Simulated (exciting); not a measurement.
**Core excitons at the N K edge of GaN**

Aim: the N K absorption edge of GaN with the electron–hole interaction treated explicitly, and what each term of the kernel does.

Main program and level: exciting sodium; X-ray absorption, core-level Bethe-Salpeter equation, exchange and statically screened direct term, Tamm-Dancoff, all-electron LAPW+lo LDA.

Report form: the programs' logs are mostly left out.

### 1. Starting point

It takes space group F-43m (No. 216, cubic). The conventional cell has a = 4.507 Å, b = 4.507 Å, c = 4.507 Å, α = 90.00°, β = 90.00°, γ = 90.00°. Nearest to Ga lie 4 N at 1.95 Å. Nearest to N lie 4 Ga at 1.95 Å. Farther neighbours and most contacts between anions are not listed.

As a file:

```xyz
2
Lattice="0.0000 2.2535 2.2535 2.2535 0.0000 2.2535 2.2535 2.2535 0.0000" Properties=species:S:1:pos:R:3 pbc="T T T"
Ga    0.0000    0.0000    0.0000
N     1.1268    1.1268    1.1268
```

Differences between curves are given as r.m.s. difference over r.m.s. height.

### 2. The self-consistent potential

The species files are the program's own, with muffin-tin radii set in the input.

input.xml reads:

```
<input>
  <title>GaN</title>
  <structure speciespath="." autormt="false" epslat="1.0e-5">
    <crystal>
      <basevect>0.0000000000 4.2584989691 4.2584989691</basevect>
      <basevect>4.2584989691 0.0000000000 4.2584989691</basevect>
      <basevect>4.2584989691 4.2584989691 0.0000000000</basevect>
    </crystal>
    <species speciesfile="Ga.xml" rmt="2.074">
      <atom coord="0.0000000000 0.0000000000 0.0000000000"/>
    </species>
    <species speciesfile="N.xml" rmt="1.504">
      <atom coord="0.2500000000 0.2500000000 0.2500000000"/>
    </species>
  </structure>
  <groundstate do="fromscratch" xctype="LDA_PW" ngridk="6 6 6" rgkmax="7" gmaxvr="14" nempty="8" swidth="0.001" maxscl="100" epsengy="1e-5"/>
</input>
```

Command:

```sh
OMP_NUM_THREADS=1 mpirun -n 2 exciting
```

Run time: 15 s. Hardware: 2 MPI ranks of Arm Neoverse V2, shared host.

The mesh shows a gap of 1.73 eV. Core levels (Dirac, from the valence top):

| atom | level | energy (eV) |
| --- | --- | --- |
| Ga | 2s1/2 | -1253.2 |
| Ga | 2p1/2 | -1110.0 |
| Ga | 2p3/2 | -1082.4 |
| Ga | 3s1/2 | -141.2 |
| Ga | 3p1/2 | -94.9 |
| Ga | 3p3/2 | -91.3 |
| N | 1s1/2 | -371.9 |

### 3. A richer basis for the empty states

Each species file gets more local orbitals, built from u and its energy derivative at 0.15 Ha and u at 0.9 Ha.

input.xml is that of step 2.

SPECIES.xml, added lines reads:

```
<lo l="L">  <!-- L = 0, 1, 2 -->
  <wf matchingOrder="0" trialEnergy="0.1500" searchE="false"/>
  <wf matchingOrder="1" trialEnergy="0.1500" searchE="false"/>
  <wf matchingOrder="0" trialEnergy="0.9000" searchE="false"/>
</lo>
```

Command:

```sh
OMP_NUM_THREADS=1 mpirun -n 2 exciting
```

Run time: 15 s. Hardware: 2 MPI ranks.

Against the first ground state the total energy moves by -4 meV an atom and the gap by 0.00 eV.

### 4. Screening, kernels and BSE for N atom 2

The absorber has 4 Ga at 1.95 Å (tetrahedral, site symmetry -43m).

Edit input.xml of step 3 so:

```diff
@@ -15,3 +15,20 @@
   </structure>
-  <groundstate do="fromscratch" xctype="LDA_PW" ngridk="6 6 6" rgkmax="7" gmaxvr="14" nempty="8" swidth="0.001" maxscl="100" epsengy="1e-5"/>
+  <groundstate do="skip" xctype="LDA_PW" ngridk="6 6 6" rgkmax="7" gmaxvr="14" nempty="8" swidth="0.001" maxscl="100" epsengy="1e-5"/>
+  <xs xstype="BSE" ngridk="6 6 6" ngridq="6 6 6" vkloff="0.097 0.273 0.493" rgkmax="7" nempty="15" gqmax="3" lmaxapwwf="5" lmaxemat="2" broad="0.01654" tevout="true">
+    <energywindow intv="13.286 14.903" points="439"/>
+    <screening screentype="full" nempty="30"/>
+    <BSE xas="true" xasspecies="2" xasatom="1" xasedge="K" bsetype="singlet" nstlxas="1 11"/>
+    <qpointset>
+      <qpoint>0 0 0</qpoint>
+    </qpointset>
+    <plan>
+      <doonly task="xsgeneigvec"/>
+      <doonly task="writepmatxs"/>
+      <doonly task="scrgeneigvec"/>
+      <doonly task="scrwritepmat"/>
+      <doonly task="screen"/>
+      <doonly task="scrcoulint"/>
+      <doonly task="exccoulint"/>
+    </plan>
+  </xs>
 </input>
```

input.xml for the last start (plan only) reads:

```
  <plan>
    <doonly task="bse"/>
  </plan>
```

Command:

```sh
OMP_NUM_THREADS=1 mpirun -n 2 exciting
OMP_NUM_THREADS=2 exciting
```

It took 19 min on 2 MPI ranks.

Wall time by task: xsgeneigvec 7.3 s, writepmatxs 10 s, scrgeneigvec 7 s, scrwritepmat 2.2 s, screen 3.4 min, scrcoulint 10 min, exccoulint 4.2 min, bse 74 s.

The N K spectrum of N atom 2 (energy from the Kohn–Sham onset, core level to the lowest empty state found on the meshes used, 373.54 eV; the ground-state mesh sets it, and the shifted mesh has its lowest transition 0.54 eV above it; Im ε scaled to the maximum of the singlet run; cut below the end of the band set):

```csv
E (eV),Im ε
-2.5,0.02
-2.0,0.03
-1.5,0.04
-1.0,0.05
-0.5,0.07
0.0,0.12
0.5,0.22
1.0,0.42
1.5,0.76
2.0,1.00
2.5,0.91
3.0,0.81
3.5,0.76
4.0,0.73
4.5,0.72
5.0,0.56
5.5,0.38
6.0,0.31
6.5,0.31
7.0,0.48
7.5,0.48
8.0,0.35
8.5,0.30
9.0,0.27
9.5,0.24
10.0,0.20
10.5,0.16
11.0,0.15
11.5,0.14
12.0,0.12
12.5,0.10
13.0,0.09
13.5,0.08
14.0,0.06
14.5,0.05
15.0,0.06
15.5,0.08
16.0,0.10
16.5,0.12
17.0,0.12
17.5,0.10
18.0,0.09
18.5,0.10
```

Maxima (height): 2.0 eV (1.00) and 7.2 eV (0.52).

The Hamiltonian has 4752 rows. The lowest groups of eigenvalues and the brightest ones, on the scale above (the program counts from the shifted mesh's onset, 0.54 eV higher). Core spinors bring spin-forbidden partners, so dark means forbidden by spin or by symmetry, and the shifted mesh splits states that symmetry would keep together:

```csv
energy (eV),states within 10 meV,relative strength
0.106,2,0.039
0.537,2,0.10
0.777,2,0.16
0.931,2,0.19
1.091,2,0.20
1.243,2,0.18
1.343,1,0.41
1.624,3,1.00
1.902,2,0.33
1.934,1,0.49
2.019,1,0.58
4.703,2,0.42
7.091,2,0.91
```

### 5. Independent particles

Edit input.xml of step 4 so:

```diff
@@ -19,3 +19,3 @@
     <screening screentype="full" nempty="30"/>
-    <BSE xas="true" xasspecies="2" xasatom="1" xasedge="K" bsetype="singlet" nstlxas="1 11"/>
+    <BSE xas="true" xasspecies="2" xasatom="1" xasedge="K" bsetype="IP" nstlxas="1 11"/>
     <qpointset>
@@ -24,9 +24,3 @@
     <plan>
-      <doonly task="xsgeneigvec"/>
-      <doonly task="writepmatxs"/>
-      <doonly task="scrgeneigvec"/>
-      <doonly task="scrwritepmat"/>
-      <doonly task="screen"/>
-      <doonly task="scrcoulint"/>
-      <doonly task="exccoulint"/>
+      <doonly task="bse"/>
     </plan>
```

Command:

```sh
OMP_NUM_THREADS=2 exciting
```

Wall time 1.5 s (2 threads).

Maxima (height): 5.8 eV (0.79), 8.3 eV (0.63), 9.7 eV (0.55) and 17.5 eV (0.15). Against the singlet run the r.m.s. difference is 75 %. Moving the earlier curve by +3.6 eV leaves 38 %. The highest maximum lies at 5.8 eV (0.79), against 2.0 eV (1.00).

### 6. Exchange alone

Edit input.xml of step 5 so:

```diff
@@ -19,3 +19,3 @@
     <screening screentype="full" nempty="30"/>
-    <BSE xas="true" xasspecies="2" xasatom="1" xasedge="K" bsetype="IP" nstlxas="1 11"/>
+    <BSE xas="true" xasspecies="2" xasatom="1" xasedge="K" bsetype="RPA" nstlxas="1 11"/>
     <qpointset>
```

Command:

```sh
OMP_NUM_THREADS=2 exciting
```

The job ended after 75 s (2 threads).

Maxima (height): 5.8 eV (0.76), 8.3 eV (0.62), 9.9 eV (0.57) and 17.5 eV (0.16). The spectrum differs from the independent-particle run by 5 % r.m.s. The highest maximum lies at 5.8 eV (0.76), against 5.8 eV (0.79).

### 7. Direct term alone

Edit input.xml of step 6 so:

```diff
@@ -19,3 +19,3 @@
     <screening screentype="full" nempty="30"/>
-    <BSE xas="true" xasspecies="2" xasatom="1" xasedge="K" bsetype="RPA" nstlxas="1 11"/>
+    <BSE xas="true" xasspecies="2" xasatom="1" xasedge="K" bsetype="triplet" nstlxas="1 11"/>
     <qpointset>
```

Command:

```sh
OMP_NUM_THREADS=2 exciting
```

Elapsed: 74 s, on 2 threads.

Maxima (height): 1.9 eV (1.09) and 7.2 eV (0.50). The spectrum differs from the singlet run by 8 % r.m.s. The highest maximum lies at 1.9 eV (1.09), against 2.0 eV (1.00).

### 8. Coarser mesh

Changed against the first singlet run: k mesh from 6×6×6 to 4×4×4.

Edit input.xml of step 7 so:

```diff
@@ -16,6 +16,6 @@
   <groundstate do="skip" xctype="LDA_PW" ngridk="6 6 6" rgkmax="7" gmaxvr="14" nempty="8" swidth="0.001" maxscl="100" epsengy="1e-5"/>
-  <xs xstype="BSE" ngridk="6 6 6" ngridq="6 6 6" vkloff="0.097 0.273 0.493" rgkmax="7" nempty="15" gqmax="3" lmaxapwwf="5" lmaxemat="2" broad="0.01654" tevout="true">
+  <xs xstype="BSE" ngridk="4 4 4" ngridq="4 4 4" vkloff="0.097 0.273 0.493" rgkmax="7" nempty="15" gqmax="3" lmaxapwwf="5" lmaxemat="2" broad="0.01654" tevout="true">
     <energywindow intv="13.286 14.903" points="439"/>
     <screening screentype="full" nempty="30"/>
-    <BSE xas="true" xasspecies="2" xasatom="1" xasedge="K" bsetype="triplet" nstlxas="1 11"/>
+    <BSE xas="true" xasspecies="2" xasatom="1" xasedge="K" bsetype="singlet" nstlxas="1 11"/>
     <qpointset>
@@ -24,3 +24,9 @@
     <plan>
-      <doonly task="bse"/>
+      <doonly task="xsgeneigvec"/>
+      <doonly task="writepmatxs"/>
+      <doonly task="scrgeneigvec"/>
+      <doonly task="scrwritepmat"/>
+      <doonly task="screen"/>
+      <doonly task="scrcoulint"/>
+      <doonly task="exccoulint"/>
     </plan>
```

input.xml for the last start (plan only) reads:

```
  <plan>
    <doonly task="bse"/>
  </plan>
```

Command:

```sh
OMP_NUM_THREADS=1 mpirun -n 2 exciting
OMP_NUM_THREADS=2 exciting
```

Elapsed: 2.9 min, on 2 MPI ranks.

These settings are cheaper. The spectrum differs from the singlet run by 2 % r.m.s. The first bright state moves from 0.54 to 0.26 eV. The lowest bare transition of this run lies at 0.98 eV, against 0.54. A coarse mesh samples few band energies, and it inflates the long-range part of the attraction.

```csv
E (eV),first run,this run
-3.0,0.02,0.02
-2.0,0.03,0.03
-1.0,0.05,0.05
0.0,0.12,0.13
1.0,0.42,0.43
2.0,1.00,0.99
3.0,0.81,0.81
4.0,0.73,0.72
5.0,0.56,0.54
6.0,0.31,0.30
7.0,0.48,0.50
8.0,0.35,0.36
9.0,0.27,0.27
10.0,0.20,0.19
11.0,0.15,0.16
12.0,0.12,0.12
13.0,0.09,0.08
14.0,0.06,0.06
15.0,0.06,0.06
16.0,0.10,0.10
17.0,0.12,0.11
18.0,0.09,0.10
```

### 9. The levels of theory side by side

```csv
level,curve passes 0.15 (eV),highest maximum (eV),its height
IP,2.2,5.8,0.79
RPA,2.3,5.8,0.76
direct only,0.1,1.9,1.09
singlet,0.2,2.0,1.00
```

```csv
E (eV),IP,RPA,direct only,singlet
-2.0,0.01,0.01,0.03,0.03
-1.0,0.02,0.02,0.06,0.05
0.0,0.03,0.02,0.14,0.12
1.0,0.05,0.05,0.50,0.42
2.0,0.12,0.11,1.09,1.00
3.0,0.27,0.25,0.81,0.81
4.0,0.36,0.33,0.71,0.73
5.0,0.45,0.40,0.52,0.56
6.0,0.75,0.74,0.30,0.31
7.0,0.35,0.35,0.47,0.48
8.0,0.56,0.54,0.33,0.35
9.0,0.54,0.55,0.26,0.27
10.0,0.54,0.56,0.19,0.20
11.0,0.35,0.37,0.15,0.15
12.0,0.31,0.33,0.11,0.12
13.0,0.20,0.22,0.08,0.09
14.0,0.12,0.13,0.06,0.06
15.0,0.08,0.08,0.06,0.06
16.0,0.09,0.10,0.10,0.10
17.0,0.14,0.14,0.12,0.12
18.0,0.13,0.13,0.09,0.09
```

### 10. Outcome

```
absorber and edge   : N K, atom 2
surroundings        : 4 Ga at 1.95 Å (tetrahedral, site symmetry -43m)
first bright state  : 0.54 eV from the Kohn–Sham onset, on this mesh
highest maximum     : 2.0 eV
cost of the BSE run : 19 min on 2 MPI ranks of Arm Neoverse V2, shared host; the last task ran on as many threads
```

In words: Is a core exciton bound? Undecided on this mesh: the first bright state (over 5 % of the brightest) lies at 0.54 eV from the Kohn–Sham onset and at 0.00 eV from the lowest bare transition of its own mesh; weaker or dark states reach down to 0.11 eV. Exchange alone changes the independent-particle spectrum by 5 % r.m.s. Leaving exchange out of the full kernel changes the spectrum by 8 % r.m.s. Binding energies aren't converged on 216 k points. Exchange and the short-range direct term aren't converged in the kernel cutoff. The zero comes from the unshifted 6×6×6 ground-state mesh; it is exact only where the band minimum lies on that mesh. The Kohn–Sham onset, 374 eV, is no photon energy: the scale needs a rigid shift. Bands and screening come from semilocal DFT, whose small gap overscreens. Vibrations and energy-dependent lifetimes are left out. The structure is a Materials Project entry, computed there, and may be a hypothetical form.

[Logs are printed without paths, hosts, clocks, repeated set-up lines and the standing remarks that a program may print on its own settings, such as how far it seeks lower states.]

[Hosts, paths, dates, database ids (printed as entryN), source tags and the programs' standing remarks are cut or masked in the printed files.]
